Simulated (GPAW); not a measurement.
# Li K ELNES/XANES of LiTaO3 (R3c) from DFT

What does one-electron theory with a core hole give for the Li K edge of LiTaO3 (R3c)?

Main program and level: GPAW 26.7.0; X-ray absorption from dipole matrix elements to empty bands, plane-wave PAW LDA, without spin-orbit coupling.

Report form: the programs' logs are mostly left out.

## Step 1: Set-up

Symmetry: R3c, No. 161, trigonal system. Conventional cell: a = 5.154 Å, b = 5.154 Å, c = 13.783 Å, α = 90.00°, β = 90.00°, γ = 120.00°. Nearest to Ta lie 6 O at 1.91 to 2.07 Å. Nearest to O lie 2 Ta at 1.91 to 2.07 Å and 2 Li at 2.04 to 2.31 Å. Nearest to Li lie 6 O at 2.04 to 2.31 Å. Farther neighbours and most contacts between anions are not listed.

Structure file:

```cif
data_structure
_symmetry_space_group_name_H-M 'R3c:H'
_symmetry_Int_Tables_number 161
_cell_length_a 5.1540
_cell_length_b 5.1540
_cell_length_c 13.7830
_cell_angle_alpha 90.000
_cell_angle_beta 90.000
_cell_angle_gamma 120.000
_cell_volume 317.08
loop_
_atom_site_label
_atom_site_type_symbol
_atom_site_symmetry_multiplicity
_atom_site_Wyckoff_symbol
_atom_site_fract_x
_atom_site_fract_y
_atom_site_fract_z
_atom_site_occupancy
Ta1 Ta 6 a 0.33333 0.66667 0.16757 1
O1 O 18 b 0.38280 0.37277 0.23647 1
Li1 Li 6 a 0.66667 0.33333 0.11413 1
```

## Step 2: The field without a hole

A plain self-consistent run shows whether there is a gap, which decides the set-up of the core-hole run.

Input file scf.py:

```python
import numpy as np
from ase import Atoms
from ase.parallel import parprint, paropen
from gpaw import GPAW, PW, FermiDirac, Mixer, MixerDif, setup_paths
from gpaw.test import gen
setup_paths.insert(0, '.')
gen('Li', name='nch1s', xcname='LDA', corehole=(1, 0, 0), write_xml=True)
from gpaw.mpi import world
world.barrier()

atoms = Atoms('Ta2O6Li2',
    cell=[[2.577, 1.48783164, 4.59433333],
     [-2.577, 1.48783164, 4.59433333],
     [0, -2.97566329, 4.59433333]],
    scaled_positions=[[0.4991, 0.4991, 0.4991],
     [0.9991, 0.9991, 0.9991],
     [0.1363, 0.77357, 0.38073],
     [0.77357, 0.38073, 0.1363],
     [0.38073, 0.1363, 0.77357],
     [0.88073, 0.27357, 0.6363],
     [0.6363, 0.88073, 0.27357],
     [0.27357, 0.6363, 0.88073],
     [0.2192, 0.2192, 0.2192],
     [0.7192, 0.7192, 0.7192]],
    pbc=True)
atoms.calc = calc = GPAW(legacy_gpaw=True, mode=PW(500, force_complex_dtype=True), xc='LDA', setups={8: 'nch1s'},
    kpts={'size': (6, 6, 6), 'gamma': True}, occupations=FermiDirac(0.05),
    charge=0, mixer=Mixer(0.1, 5, 50), maxiter=150,
    convergence={'density': 0.0001, 'eigenstates': 1e-6}, txt='scf.txt')
energy = atoms.get_potential_energy() + calc.get_reference_energy()
ef = calc.get_fermi_level()
out = dict(energy=energy, fermi=ef, forces=atoms.get_forces().tolist())
parprint(f'all-electron energy {energy:.4f} eV, Fermi level {ef:.4f} eV')
ev = np.array([[calc.get_eigenvalues(k, s) for k in range(len(calc.get_ibz_k_points()))] for s in range(calc.get_number_of_spins())])
out['homo'], out['lumo'], out['counts'] = ev[ev < ef].max(), ev[ev > ef].min(), sorted(set((ev < ef).sum((0, 2)).tolist()))
out['filled'] = (ev[:, 0] < ef).sum(1).tolist()
import json
with paropen('out.json', 'w') as f:
    json.dump(out, f)
```

On the command line:

```bash
> OMP_NUM_THREADS=1 mpirun -n 4 gpaw python scf.py
```

It took 88 s on 4 MPI ranks of Intel Xeon Platinum 8488C (Sapphire Rapids), shared host; peak memory 0.33 GiB; 5.8 min of CPU time.

The mesh shows a gap of 3.74 eV, so the hole is first treated in a charged cell, without the excited electron.

## Step 3: Spectrum without a core hole, Li atom 9

This cheap baseline ignores the attraction of the hole: it shows the absorber's empty states as they are in the ground state. The data set with a hole of occupation 0 only carries the core orbital.

The absorber has 3 O at 2.04 Å and 3 O at 2.31 Å (strongly distorted octahedral, site symmetry 3).

Input file xas.py:

```python
import numpy as np
from ase import Atoms
from ase.parallel import parprint, paropen
from gpaw import GPAW, PW, FermiDirac, Mixer, MixerDif, setup_paths
from gpaw.test import gen
setup_paths.insert(0, '.')
gen('Li', name='nch1s', xcname='LDA', corehole=(1, 0, 0), write_xml=True)
from gpaw.mpi import world
world.barrier()

atoms = Atoms('Ta2O6Li2',
    cell=[[2.577, 1.48783164, 4.59433333],
     [-2.577, 1.48783164, 4.59433333],
     [0, -2.97566329, 4.59433333]],
    scaled_positions=[[0.4991, 0.4991, 0.4991],
     [0.9991, 0.9991, 0.9991],
     [0.1363, 0.77357, 0.38073],
     [0.77357, 0.38073, 0.1363],
     [0.38073, 0.1363, 0.77357],
     [0.88073, 0.27357, 0.6363],
     [0.6363, 0.88073, 0.27357],
     [0.27357, 0.6363, 0.88073],
     [0.2192, 0.2192, 0.2192],
     [0.7192, 0.7192, 0.7192]],
    pbc=True)
atoms.calc = calc = GPAW(legacy_gpaw=True, mode=PW(500, force_complex_dtype=True), xc='LDA', setups={8: 'nch1s'},
    kpts={'size': (6, 6, 6), 'gamma': True}, occupations=FermiDirac(0.02),
    charge=0, mixer=Mixer(0.1, 5, 50), maxiter=150,
    convergence={'density': 0.0001, 'eigenstates': 1e-6}, txt='scf.txt')
energy = atoms.get_potential_energy() + calc.get_reference_energy()
ef = calc.get_fermi_level()
out = dict(energy=energy, fermi=ef, forces=atoms.get_forces().tolist())
parprint(f'all-electron energy {energy:.4f} eV, Fermi level {ef:.4f} eV')
ev = np.array([[calc.get_eigenvalues(k, s) for k in range(len(calc.get_ibz_k_points()))] for s in range(calc.get_number_of_spins())])
out['homo'], out['lumo'], out['counts'] = ev[ev < ef].max(), ev[ev > ef].min(), sorted(set((ev < ef).sum((0, 2)).tolist()))
out['filled'] = (ev[:, 0] < ef).sum(1).tolist()

from ase.units import Ha
from gpaw.xas import dipole_matrix_elements
nb = int(calc.get_number_of_electrons() / 2) + 76
top, nb = nb, nb + 8 + nb // 12
nscf = calc.fixed_density(kpts={'size': (5, 5, 5), 'gamma': True}, nbands=nb,
    convergence={'bands': top, 'eigenstates': 5e-3}, maxiter=60, txt='nscf.txt')
cell = atoms.cell.array
ops = [cell.T @ U.T @ np.linalg.inv(cell.T) for U in nscf.wfs.kd.symmetry.op_scc]
filled = [32]  # bands filled in the ground state, by spin
E = np.arange(-25, 34, 0.1)
fwhm = np.interp(E, [4, 25], [0.9, 3.5])
Y, X, zero, highest = 0, 0, 1e9, 1e9
for spin in range(nscf.get_number_of_spins()):
    wfs = nscf.wfs
    mine = wfs.bd.get_slice()  # this rank's bands
    A = dipole_matrix_elements(wfs.setups[8])
    eps = np.zeros((wfs.kd.nibzkpts, nb))
    d = np.zeros((3, A.shape[1], wfs.kd.nibzkpts, nb), complex)
    for kpt in wfs.kpt_u:
        if kpt.s == spin and 8 in kpt.P_ani:
            eps[kpt.k, mine] = kpt.eps_n * Ha
            d[:, :, kpt.k, mine] = (kpt.weight * wfs.nspins / 2) ** 0.5 * np.inner(A, kpt.P_ani[8])
    world.sum(eps)
    world.sum(d)
    T = np.einsum('amkn,bmkn->abkn', d, d.conj()).real
    T = sum(np.einsum('ai,ijkn,bj->abkn', R, T, R) for R in ops) / len(ops)
    empty = np.ones_like(eps, bool) & (np.arange(nb) >= filled[spin])
    zero, highest = min(zero, eps[empty].min()), min(highest, eps[:, top - 1].min())
    lines = [(eps, T, empty)] if spin == 0 else lines + [(eps, T, empty)]
for eps, T, empty in lines:
    f = np.einsum('aakn->akn', T).reshape(3, -1)
    x = eps.ravel() - zero
    w = np.interp(x, E, fwhm) / 2.35482
    g = np.exp(-0.5 * ((E[:, None] - x) / w) ** 2) / (w * (2 * np.pi) ** 0.5)
    Y = Y + (f * empty.ravel()) @ g.T
    X = X + (f * ~empty.ravel()) @ g.T
out.update(E=E.round(2).tolist(), xas=Y.tolist(), xes=X.tolist(), zero=zero, valid=highest - zero, nk=len(eps), nb=nb)
for i in range(0, len(E), 10):
    parprint(f'{E[i]:7.2f}', *(f'{v:10.3e}' for v in Y[:, i]))
import json
with paropen('out.json', 'w') as f:
    json.dump(out, f)
```

On the command line:

```bash
> OMP_NUM_THREADS=1 mpirun -n 4 gpaw python xas.py
```

Wall time 2.3 min (4 MPI ranks); peak memory 0.53 GiB.

The Li K spectrum, Li atom 9, no core hole (energy from the lowest empty level; intensity scaled to a mean of 1 over the first 20 eV; polarised curves are means over the symmetry-equivalent atoms):

| E (eV) | isotropic | ε ⊥ c | ε ∥ c |
| --- | --- | --- | --- |
| -2.00 | 0.00 | 0.00 | 0.00 |
| -1.25 | 0.00 | 0.00 | 0.00 |
| -0.50 | 0.00 | 0.00 | 0.00 |
| 0.25 | 0.04 | 0.05 | 0.03 |
| 1.00 | 0.08 | 0.08 | 0.06 |
| 1.75 | 0.11 | 0.15 | 0.04 |
| 2.50 | 0.05 | 0.07 | 0.02 |
| 3.25 | 0.02 | 0.02 | 0.02 |
| 4.00 | 0.13 | 0.11 | 0.16 |
| 4.75 | 0.38 | 0.32 | 0.49 |
| 5.50 | 0.48 | 0.35 | 0.74 |
| 6.25 | 0.82 | 0.47 | 1.51 |
| 7.00 | 1.08 | 0.73 | 1.78 |
| 7.75 | 1.27 | 1.07 | 1.67 |
| 8.50 | 2.06 | 1.95 | 2.27 |
| 9.25 | 2.74 | 2.77 | 2.68 |
| 10.00 | 2.23 | 2.42 | 1.86 |
| 10.75 | 1.26 | 1.38 | 1.01 |
| 11.50 | 1.02 | 1.08 | 0.91 |
| 12.25 | 1.18 | 1.26 | 1.02 |
| 13.00 | 1.28 | 1.38 | 1.08 |
| 13.75 | 1.32 | 1.42 | 1.13 |
| 14.50 | 1.37 | 1.49 | 1.14 |
| 15.25 | 1.44 | 1.61 | 1.08 |
| 16.00 | 1.43 | 1.63 | 1.03 |
| 16.75 | 1.33 | 1.46 | 1.05 |
| 17.50 | 1.15 | 1.20 | 1.07 |
| 18.25 | 0.96 | 0.93 | 1.01 |
| 19.00 | 0.79 | 0.74 | 0.88 |
| 19.75 | 0.67 | 0.63 | 0.74 |
| 20.50 | 0.60 | 0.59 | 0.61 |
| 21.25 | 0.57 | 0.58 | 0.54 |
| 22.00 | 0.57 | 0.60 | 0.50 |
| 22.75 | 0.58 | 0.62 | 0.48 |
| 23.50 | 0.57 | 0.62 | 0.47 |
| 24.25 | 0.55 | 0.60 | 0.45 |
| 25.00 | 0.52 | 0.57 | 0.43 |
| 25.75 | 0.49 | 0.52 | 0.42 |
| 26.50 | 0.46 | 0.47 | 0.44 |
| 27.25 | 0.43 | 0.41 | 0.47 |
| 28.00 | 0.42 | 0.36 | 0.52 |
| 28.75 | 0.41 | 0.33 | 0.56 |
| 29.50 | 0.40 | 0.32 | 0.56 |
| 30.25 | 0.39 | 0.32 | 0.53 |
| 31.00 | 0.38 | 0.32 | 0.50 |
| 31.75 | 0.37 | 0.32 | 0.48 |

Main maxima below 24 eV (height): 1.8 eV (0.11), 9.3 eV (2.75) and 15.6 eV (1.45). A K edge sees empty p states on the absorber.

The same matrix elements for filled bands give the Li K emission of Li atom 9 (ground-state approximation; energy from the lowest empty level, largest value 1):

| E (eV) | emission |
| --- | --- |
| -24.00 | 0.00 |
| -23.25 | 0.00 |
| -22.50 | 0.00 |
| -21.75 | 0.00 |
| -21.00 | 0.02 |
| -20.25 | 0.15 |
| -19.50 | 0.23 |
| -18.75 | 0.11 |
| -18.00 | 0.00 |
| -17.25 | 0.00 |
| -16.50 | 0.00 |
| -15.75 | 0.00 |
| -15.00 | 0.00 |
| -14.25 | 0.00 |
| -13.50 | 0.00 |
| -12.75 | 0.00 |
| -12.00 | 0.00 |
| -11.25 | 0.00 |
| -10.50 | 0.00 |
| -9.75 | 0.00 |
| -9.00 | 0.07 |
| -8.25 | 0.45 |
| -7.50 | 0.63 |
| -6.75 | 0.77 |
| -6.00 | 0.69 |
| -5.25 | 0.67 |
| -4.50 | 1.00 |
| -3.75 | 0.45 |
| -3.00 | 0.01 |
| -2.25 | 0.00 |
| -1.50 | 0.00 |
| -0.75 | 0.00 |
| 0.00 | 0.00 |
| 0.75 | 0.00 |
| 1.50 | 0.00 |
| 2.25 | 0.00 |
| 3.00 | 0.00 |

Emission maxima: -19.4 eV (0.23), -6.6 eV (0.78) and -4.4 eV (1.00).

## Step 4: Reference energy of the cell

The photon energy needs a difference of total energies, so the cell and mesh of the coming hole run are first run without a hole.

This run holds the same structure in another cell (a 5.474 → 5.154 Å, b 5.474 → 5.154 Å, α 56.2 → 118.1°, β 56.2 → 118.1°, γ 56.2 → 60.0°).

Changes to scf.py since step 2:

```diff
@@ -11,18 +11,18 @@
 atoms = Atoms('Ta2O6Li2',
-    cell=[[2.577, 1.48783164, 4.59433333],
-     [-2.577, 1.48783164, 4.59433333],
+    cell=[[2.577, 4.46349493, 0],
+     [-2.577, 4.46349493, 0],
      [0, -2.97566329, 4.59433333]],
-    scaled_positions=[[0.4991, 0.4991, 0.4991],
-     [0.9991, 0.9991, 0.9991],
-     [0.1363, 0.77357, 0.38073],
-     [0.77357, 0.38073, 0.1363],
-     [0.38073, 0.1363, 0.77357],
-     [0.88073, 0.27357, 0.6363],
-     [0.6363, 0.88073, 0.27357],
-     [0.27357, 0.6363, 0.88073],
-     [0.2192, 0.2192, 0.2192],
-     [0.7192, 0.7192, 0.7192]],
+    scaled_positions=[[0.4991, 0.4991, 0.4973],
+     [0.9991, 0.9991, 0.9973],
+     [0.1363, 0.77357, 0.2906],
+     [0.77357, 0.38073, 0.2906],
+     [0.38073, 0.1363, 0.2906],
+     [0.88073, 0.27357, 0.7906],
+     [0.6363, 0.88073, 0.7906],
+     [0.27357, 0.6363, 0.7906],
+     [0.2192, 0.2192, 0.6576],
+     [0.7192, 0.7192, 0.1576]],
     pbc=True)
 atoms.calc = calc = GPAW(legacy_gpaw=True, mode=PW(500, force_complex_dtype=True), xc='LDA', setups={8: 'nch1s'},
-    kpts={'size': (6, 6, 6), 'gamma': True}, occupations=FermiDirac(0.05),
+    kpts={'size': (4, 4, 4), 'gamma': True}, occupations=FermiDirac(0.02),
     charge=0, mixer=Mixer(0.1, 5, 50), maxiter=150,
```

On the command line:

```bash
> OMP_NUM_THREADS=1 mpirun -n 4 gpaw python scf.py
```

Wall time 29 s (4 MPI ranks); peak memory 0.26 GiB.

Reference energy: -860498.419 eV with the cores included.

## Step 5: Spectrum with FCH, Li atom 9

The holes are 5.2 Å apart. In GPAW the data set carries the hole's charge, so charge=0 means a charged cell and charge=-1 a neutral one. The excited electron is left out and a uniform background balances the charge. After the field has converged, empty bands are computed with the density fixed and the dipole matrix elements are summed.

Changes to xas.py since step 3:

```diff
@@ -6,3 +6,3 @@
 setup_paths.insert(0, '.')
-gen('Li', name='nch1s', xcname='LDA', corehole=(1, 0, 0), write_xml=True)
+gen('Li', name='fch1s', xcname='LDA', corehole=(1, 0, 1), write_xml=True)
 from gpaw.mpi import world
@@ -11,18 +11,18 @@
 atoms = Atoms('Ta2O6Li2',
-    cell=[[2.577, 1.48783164, 4.59433333],
-     [-2.577, 1.48783164, 4.59433333],
+    cell=[[2.577, 4.46349493, 0],
+     [-2.577, 4.46349493, 0],
      [0, -2.97566329, 4.59433333]],
-    scaled_positions=[[0.4991, 0.4991, 0.4991],
-     [0.9991, 0.9991, 0.9991],
-     [0.1363, 0.77357, 0.38073],
-     [0.77357, 0.38073, 0.1363],
-     [0.38073, 0.1363, 0.77357],
-     [0.88073, 0.27357, 0.6363],
-     [0.6363, 0.88073, 0.27357],
-     [0.27357, 0.6363, 0.88073],
-     [0.2192, 0.2192, 0.2192],
-     [0.7192, 0.7192, 0.7192]],
+    scaled_positions=[[0.4991, 0.4991, 0.4973],
+     [0.9991, 0.9991, 0.9973],
+     [0.1363, 0.77357, 0.2906],
+     [0.77357, 0.38073, 0.2906],
+     [0.38073, 0.1363, 0.2906],
+     [0.88073, 0.27357, 0.7906],
+     [0.6363, 0.88073, 0.7906],
+     [0.27357, 0.6363, 0.7906],
+     [0.2192, 0.2192, 0.6576],
+     [0.7192, 0.7192, 0.1576]],
     pbc=True)
-atoms.calc = calc = GPAW(legacy_gpaw=True, mode=PW(500, force_complex_dtype=True), xc='LDA', setups={8: 'nch1s'},
-    kpts={'size': (6, 6, 6), 'gamma': True}, occupations=FermiDirac(0.02),
+atoms.calc = calc = GPAW(legacy_gpaw=True, mode=PW(500, force_complex_dtype=True), xc='LDA', setups={8: 'fch1s'},
+    kpts={'size': (4, 4, 4), 'gamma': True}, occupations=FermiDirac(0.02),
     charge=0, mixer=Mixer(0.1, 5, 50), maxiter=150,
@@ -46,3 +46,3 @@
 filled = [32]  # bands filled in the ground state, by spin
-E = np.arange(-25, 34, 0.1)
+E = np.arange(-6, 34, 0.1)
 fwhm = np.interp(E, [4, 25], [0.9, 3.5])
```

On the command line:

```bash
> OMP_NUM_THREADS=1 mpirun -n 4 gpaw python xas.py
```

It took 80 s on 4 MPI ranks; peak memory 0.43 GiB; 5.3 min of CPU time.

The Li K spectrum, Li atom 9, full core hole (charged cell) (energy from the lowest empty level; intensity scaled to a mean of 1 over the first 20 eV; polarised curves are means over the symmetry-equivalent atoms):

| E (eV) | isotropic | ε ⊥ c | ε ∥ c |
| --- | --- | --- | --- |
| -2.00 | 0.00 | 0.00 | 0.00 |
| -1.25 | 0.00 | 0.00 | 0.00 |
| -0.50 | 0.01 | 0.01 | 0.01 |
| 0.25 | 0.11 | 0.12 | 0.11 |
| 1.00 | 0.21 | 0.22 | 0.19 |
| 1.75 | 0.29 | 0.36 | 0.14 |
| 2.50 | 0.23 | 0.20 | 0.29 |
| 3.25 | 0.96 | 0.40 | 2.09 |
| 4.00 | 2.24 | 1.28 | 4.16 |
| 4.75 | 4.35 | 3.39 | 6.26 |
| 5.50 | 3.47 | 4.22 | 1.98 |
| 6.25 | 2.48 | 3.39 | 0.68 |
| 7.00 | 1.77 | 2.26 | 0.78 |
| 7.75 | 0.93 | 1.10 | 0.60 |
| 8.50 | 0.72 | 0.76 | 0.64 |
| 9.25 | 0.63 | 0.69 | 0.49 |
| 10.00 | 0.47 | 0.52 | 0.38 |
| 10.75 | 0.68 | 0.71 | 0.61 |
| 11.50 | 0.86 | 0.87 | 0.82 |
| 12.25 | 0.85 | 0.83 | 0.91 |
| 13.00 | 0.79 | 0.76 | 0.86 |
| 13.75 | 0.73 | 0.75 | 0.69 |
| 14.50 | 0.68 | 0.76 | 0.52 |
| 15.25 | 0.63 | 0.71 | 0.47 |
| 16.00 | 0.56 | 0.59 | 0.51 |
| 16.75 | 0.48 | 0.45 | 0.54 |
| 17.50 | 0.41 | 0.36 | 0.50 |
| 18.25 | 0.36 | 0.32 | 0.44 |
| 19.00 | 0.35 | 0.33 | 0.39 |
| 19.75 | 0.36 | 0.36 | 0.36 |
| 20.50 | 0.38 | 0.40 | 0.35 |
| 21.25 | 0.40 | 0.42 | 0.36 |
| 22.00 | 0.40 | 0.41 | 0.38 |
| 22.75 | 0.39 | 0.39 | 0.40 |
| 23.50 | 0.38 | 0.36 | 0.42 |
| 24.25 | 0.37 | 0.34 | 0.43 |
| 25.00 | 0.36 | 0.31 | 0.45 |
| 25.75 | 0.36 | 0.30 | 0.48 |
| 26.50 | 0.37 | 0.29 | 0.52 |
| 27.25 | 0.38 | 0.29 | 0.55 |
| 28.00 | 0.39 | 0.30 | 0.57 |
| 28.75 | 0.40 | 0.32 | 0.55 |
| 29.50 | 0.41 | 0.35 | 0.52 |
| 30.25 | 0.41 | 0.37 | 0.49 |
| 31.00 | 0.42 | 0.40 | 0.48 |
| 31.75 | 0.44 | 0.42 | 0.48 |

Main maxima below 24 eV (height): 4.9 eV (4.40) and 11.8 eV (0.87). 

The hole costs E(hole) − E(ground) = 49.72 eV, and the lowest empty level of the hole cell on the spectrum's mesh lies at 8.22 eV, which puts the zero at 57.94 eV. One term is added: -3.34 eV, since the hole is spin-paired here and a spin-polarised one costs that much less in the free atom (computed apart). The photon energy is then 54.60 eV. The tabulated edge of the element is 54.7 eV. The functional and the charged cell's background leave an error in such absolute values: in the free atom LDA prices this hole 1.0 eV below PBE (computed apart), and PBE is itself good to a few eV.

## Step 6: With and without the hole

Both curves are counted from their own zero, so only the shift of weight within the empty states shows.

| E (eV) | no hole | FCH |
| --- | --- | --- |
| -2.0 | 0.00 | 0.00 |
| -1.0 | 0.00 | 0.00 |
| 0.0 | 0.02 | 0.07 |
| 1.0 | 0.08 | 0.21 |
| 2.0 | 0.11 | 0.28 |
| 3.0 | 0.01 | 0.56 |
| 4.0 | 0.13 | 2.24 |
| 5.0 | 0.43 | 4.33 |
| 6.0 | 0.67 | 2.73 |
| 7.0 | 1.08 | 1.77 |
| 8.0 | 1.48 | 0.78 |
| 9.0 | 2.61 | 0.69 |
| 10.0 | 2.23 | 0.47 |
| 11.0 | 1.09 | 0.76 |
| 12.0 | 1.12 | 0.87 |
| 13.0 | 1.28 | 0.79 |
| 14.0 | 1.33 | 0.71 |
| 15.0 | 1.42 | 0.65 |
| 16.0 | 1.43 | 0.56 |
| 17.0 | 1.27 | 0.46 |
| 18.0 | 1.02 | 0.37 |
| 19.0 | 0.79 | 0.35 |
| 20.0 | 0.64 | 0.37 |
| 21.0 | 0.57 | 0.39 |
| 22.0 | 0.57 | 0.40 |
| 23.0 | 0.58 | 0.39 |
| 24.0 | 0.56 | 0.37 |
| 25.0 | 0.52 | 0.36 |
| 26.0 | 0.48 | 0.36 |
| 27.0 | 0.44 | 0.37 |
| 28.0 | 0.42 | 0.39 |
| 29.0 | 0.40 | 0.40 |
| 30.0 | 0.39 | 0.41 |
| 31.0 | 0.38 | 0.42 |
| 32.0 | 0.37 | 0.44 |

With each curve scaled to its own mean, the area from −2 to 6 eV with the hole is 9.2 against 1.1, and the centre of weight from −1 to 20 eV moves by -3.9 eV: the hole pulls the absorber's empty states down.

## Step 7: Outcome

```
absorber and edge                               : Li K, atom 9 of the ground-state input (counted from 1)
surroundings                                    : 3 O at 2.04 Å and 3 O at 2.31 Å (strongly distorted octahedral, site symmetry 3)
highest intensity below 16 eV                   : 4.9 eV above the zero, height 4.40
photon energy of the zero, with the added terms : 54.6 eV (raw 57.9 eV; LDA puts this hole about 1 eV below PBE, itself good to a few eV)
```

**Reading.** The Li K edge of atom 9, with 3 O at 2.04 Å and 3 O at 2.31 Å (strongly distorted octahedral, site symmetry 3), has its highest intensity of the first 16 eV at 4.9 eV above the zero, near 60 eV in photon energy (LDA puts this hole about 1 eV below PBE, itself good to a few eV), 4.4 times the mean level of the first 20 eV (Gaussian full width 0.9 eV up to 4 eV, rising linearly to 3.5 eV at 25 eV). With each curve scaled to its own mean, the area from −2 to 6 eV with the hole is 9.2 against 1.1, and the centre of weight from −1 to 20 eV moves by -3.9 eV: the hole pulls the absorber's empty states down. At the Li K edge of atom 9 polarisation matters most near 4.5 eV, where the curves differ by 3.5 on this scale. The holes are only 5.2 Å apart, so the shape is probably not converged with cell size; no larger cell was run here. The mesh is coarse (0.30 Å⁻¹ between points), so small maxima may be mesh ripples. The structure is a published determination, not relaxed.

[Logs are printed without paths, hosts, clocks, repeated set-up lines and the standing remarks that a program may print on its own settings, such as how far it seeks lower states.]

[Hosts, paths, dates, database ids (printed as entryN), source tags and the programs' standing remarks are cut or masked in the printed files.]

[Lists of maxima count a maximum above −3 eV only where it reaches 4 % of the highest in the window and stands out from its surroundings by 2 % of it (1.5 % where it reaches 55 %); shoulders and weaker maxima are passed over, and of the rest the first, up to two pre-edge ones and the few strongest are named.]
